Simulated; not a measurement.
# Angle-resolved view of trilayer T-MoS2, part 2 of 2

How far below the vacuum do the levels of trilayer T-MoS2 lie, and where along the normal do they sit?

DFT, LDA, plane-wave PAW, default files, scalar-relativistic.

So far. Step 2 (The crystal that the slab is cut from): At the Fermi level the DOS is 1.10 states/eV a cell, and on the broadened curves S 3p holds 50 % of the total there.

The database entry behind the starting cell has ideal inner coordinates that were not refined, so it need not match the best structure at ambient conditions.

## 4. Layer-resolved bands, DOS and potential (continued)

Shapes are the site's partial DOS without matrix elements, which overweights lines from ligand s bands. Intensity against emission energy less the core level's binding energy, zero at the Fermi level; read off at these points; values in % of the unpolarised maximum:

```csv
emission energy less the core level's binding energy (eV),S K-beta,"S K-beta, E along x","S K-beta, E along y","S K-beta, E along z","S L2,3",Mo L-beta2
-17.00,0.515,0.501,0.501,0.542,1.07,2.61
-16.50,0.595,0.579,0.579,0.628,1.51,3.14
-16.00,0.717,0.697,0.697,0.757,2.37,3.91
-15.50,0.936,0.911,0.911,0.987,4.84,5.07
-15.00,1.37,1.34,1.34,1.43,11.7,6.89
-14.50,2.09,2.06,2.06,2.13,22.4,9.76
-14.00,3.05,3.01,3.01,3.12,42.9,13.8
-13.50,3.94,3.66,3.66,4.49,82.7,17.6
-13.00,3.91,3.30,3.30,5.14,96.8,18.1
-12.50,2.89,2.39,2.39,3.89,53.9,15.1
-12.00,2.01,1.79,1.79,2.45,13.0,11.5
-11.50,1.77,1.67,1.67,1.97,5.10,9.14
-11.00,1.84,1.79,1.79,1.95,2.83,8.04
-10.50,2.08,2.05,2.05,2.14,1.82,7.82
-10.00,2.47,2.45,2.45,2.50,1.29,8.25
-9.50,3.06,3.06,3.06,3.06,0.967,9.31
-9.00,3.99,4.02,4.02,3.94,0.763,11.1
-8.50,5.58,5.65,5.65,5.43,0.630,14.1
-8.00,8.77,8.96,8.96,8.36,0.555,19.0
-7.50,16.9,17.5,17.5,15.7,0.601,27.0
-7.00,35.1,36.4,36.4,32.4,1.11,38.6
-6.50,60.8,60.9,60.9,60.7,2.10,52.3
-6.00,78.7,80.7,80.7,74.7,2.52,65.1
-5.50,87.7,91.6,91.6,79.9,3.42,76.5
-5.00,86.8,86.3,86.3,87.9,4.60,87.0
-4.50,91.7,91.7,91.7,91.8,5.66,96.5
-4.08,100.0,104,104,91.7,6.70,100.0
-4.00,99.5,104,104,91.5,6.75,99.7
-3.50,90.0,86.2,86.2,97.7,6.98,92.2
-3.00,90.5,77.1,77.1,117,5.81,81.8
-2.78,92.2,77.8,77.8,121,5.19,78.5
-2.50,90.4,78.8,78.8,114,4.68,75.6
-2.00,75.5,70.5,70.5,85.4,2.13,73.7
-1.50,55.5,52.2,52.2,62.0,1.35,74.0
-1.00,43.3,38.5,38.5,52.5,1.42,72.1
-0.50,32.4,29.1,29.1,38.4,1.09,61.5
0.00,18.4,17.1,17.1,18.6,0.307,44.4
0.50,7.93,7.27,7.27,8.33,0.116,29.1
1.00,4.65,4.30,4.30,5.07,0.0962,19.4
```

Sums over each group's atoms; left-over states aren't shared out by site. Site centres, by row:

```csv
group,element,shell,occupied states,centre of occupied part (eV),centre up to the window's top (eV)
layer 1,S,3s,1.759,-12.17,-12
layer 1,S,3p,4.233,-3.897,-3.139
layer 2,Mo,5s,0.5142,-10.68,-9.36
layer 2,Mo,4d,5.197,-4.273,-2.305
layer 3,S,3s,1.763,-12.2,-12.01
layer 3,S,3p,4.222,-4.112,-3.401
middle,Mo,5s,0.517,-10.64,-9.365
middle,Mo,4d,5.214,-4.226,-2.269
other layers,S,3s,7.042,-12.18,-11.99
other layers,S,3p,16.91,-4.046,-3.306
other layers,Mo,5s,0.5142,-10.68,-9.36
other layers,Mo,4d,5.197,-4.273,-2.305
```

Shapes are the site's partial DOS without matrix elements, which overweights lines from ligand s bands. Emission peaks, by row:

```csv
line,energy (eV),height (%)
S K-beta,-5.4,87.99
S K-beta,-4.1,100
S K-beta,-2.7,92.34
"S K-beta, E along x",-5.5,91.76
"S K-beta, E along x",-4.05,104.2
"S K-beta, E along x",-2.55,79
"S K-beta, E along y",-5.5,91.76
"S K-beta, E along y",-4.05,104.2
"S K-beta, E along y",-2.55,79
"S K-beta, E along z",-4.3,92.49
"S K-beta, E along z",-2.8,120.9
"S L2,3",-13.15,100
Mo L-beta2,-13.2,18.46
Mo L-beta2,-4.1,100
```

Recipe: projected DOS times atomic cross section and asymmetry factor (linear light, 0° from the polarisation), occupied states only, Fermi edge at 300 K, a Lorentzian width of 0.2 eV growing by 0.03 eV per eV of binding energy, and a resolution of 0.45 eV. Each atom is damped by exp[−depth/(λ cos θ)], θ = 60° from the normal, λ from the universal curve. Curves are cut 10 eV under the photon energy, above any shell that the free atom's threshold puts out of reach, or at the lower edge of the window: 11.2 eV at 21.2 eV, 17.1 eV at 150 eV, 17.1 eV at 900 eV, 17.1 eV at 1486.7 eV and 17.1 eV at 9251.7 eV. A star in tables and legends marks shells that hold the states left over by the projection (1.1 % of the filled ones), a stand-in for orbitals that the files don't project on. Matrix elements of the solid and inelastic losses aren't modelled, nor non-dipole terms, which matter above 3 keV.

Share of each shell in the spectrum's area (%), by photon energy:

```csv
shell,21.2 eV,150 eV,900 eV,1486.7 eV,9251.7 eV
S 3s,0.0,27.6,32.5,41.6,79.9
S 3p,45.7,61.1,23.9,18.3,4.3
Mo 5s,0.0,0.5,0.9,1.3,6.4
Mo 4d,54.2,10.8,42.6,38.5,9.0
```

Cross sections used, in Mb an electron:

```csv
shell,21.2 eV,150 eV,900 eV,1486.7 eV,9251.7 eV
S 3s,-,0.067,0.0028,9.8e-4,1.0e-5
S 3p,1.1,0.071,0.0011,2.5e-4,5.0e-7
Mo 5s,0.022,0.0084,5.2e-4,2.2e-4,5.6e-6
Mo 4d,5.0,0.047,0.0033,8.4e-4,1.5e-6
```

Regions along c: top from 20.0 to 26.3 Å, middle from 12.8 to 17.5 Å.

States with weight above 0.08 nearest the zero at K of the zone, within the window kept, -7.3 to 2.8 eV (levels that the program groups as degenerate share a row):

```csv
E (eV),"weight, total","weight, top","weight, middle"
-3.84,2.00,0.98,0.00
-3.75,1.00,0.18,0.18
-3.18,2.00,0.22,0.80
-2.98,1.00,0.12,0.55
0.17,2.00,0.37,0.86
0.54,1.00,0.41,0.03
0.60,1.00,0.42,0.02
0.78,2.00,0.85,0.06
0.82,1.00,0.01,0.98
0.86,2.00,0.42,0.90
```

States with weight above 0.08 nearest the zero at Γ of the zone, within the window kept, -7.3 to 2.8 eV (levels that the program groups as degenerate share a row):

```csv
E (eV),"weight, total","weight, top","weight, middle"
-1.73,1.00,0.31,0.23
-1.06,1.00,0.29,0.25
-0.96,2.00,0.70,0.38
-0.96,2.00,0.86,0.02
-0.92,2.00,0.18,1.60
-0.38,2.00,0.25,1.03
-0.23,2.00,0.52,0.02
-0.13,1.00,0.20,0.21
-0.11,2.00,0.30,0.87
0.23,1.00,0.09,0.53
```

States with weight above 0.08 nearest the zero at M of the zone, within the window kept, -7.3 to 2.8 eV (levels that the program groups as degenerate share a row):

```csv
E (eV),"weight, total","weight, top","weight, middle"
-2.00,1.00,0.34,0.08
-1.91,1.00,0.13,0.50
-1.79,1.00,0.15,0.50
-1.64,1.00,0.28,0.01
-1.40,1.00,0.15,0.45
1.12,1.00,0.49,0.00
1.12,1.00,0.49,0.00
1.17,1.00,0.00,1.00
1.76,1.00,0.25,0.39
1.90,1.00,0.43,0.01
```

The largest force component on a free atom is 0.125 eV/Å. The relaxation held a dispersion term that this run leaves out, so the two needn't agree; the term doesn't enter the levels. At the Fermi level the DOS is 3.69 states/eV a cell, and on the broadened curves Mo 4d holds 53 % of the total there.

## 5. What came out

| Quantity | Value |
| --- | --- |
| work function | 5.38 eV |
| Mo 4d centre of the filled part above −10 eV, from the plotted curve, middle | -3.42 eV |

**Reading.** The Fermi level of trilayer T-MoS2 lies 5.38 eV below the vacuum. At 21.2 eV the valence spectrum has its highest listed peaks within 10.8 eV at 1.0 eV (Mo 4d), 2.6 eV (S 3p), 4.0 eV (Mo 4d) and 5.5 eV (S 3p). At 1486.7 eV the valence spectrum has its highest listed peaks within 13 eV at 0.9 eV (Mo 4d) and 4.0 eV (Mo 4d), and the deeper S 3s line at 13.2 eV is higher still. The shell named is the one with most of the intensity, cross sections included, not always the one with most states there. In the main run, from 1486.7 eV towards hard X-rays the S 3s share grows by 38 points, as its cross section falls more slowly with photon energy than those of the shells it gains on. The run has no spin polarisation and ends without a clear gap; magnetic or distorted states weren't searched for. This polytype is metastable: the H form is the stable one, and the T form distorts to T′ in a doubled cell. Small or evenly spaced maxima in the DOS and spectra can be ripples of the k-mesh.

Measured cost of the runs behind these results (MoS2, cutoff 420 eV), all on 4 threads of Arm Neoverse V1, shared host:

| run | level | atoms | k-mesh | dense mesh | wall time |
| --- | --- | --- | --- | --- | --- |
| SCF, fields at the nuclei and DOS | LDA | 3 | 10×10×10 | 14×14×14 | 6.9 s |
| relaxation of atoms | LDA+D3(BJ) | 9 | 12×12×1 | – | 26 s |
| SCF, states at listed k-points, fields at the nuclei and DOS | LDA | 9 | 12×12×1 | – | 18 s |

[Logs are printed without paths, hosts, clocks, repeated set-up lines and the standing remarks that a program may print on its own settings, such as how far it seeks lower states.]

[Hosts, paths, dates, database ids (printed as entryN), source tags and the programs' standing remarks are cut or masked in the printed files.]

[Maps of the electrostatic potential energy from the program leave out the sawtooth potential of an applied field or a dipole correction, so their vacuum need not be flat; work functions include it.]
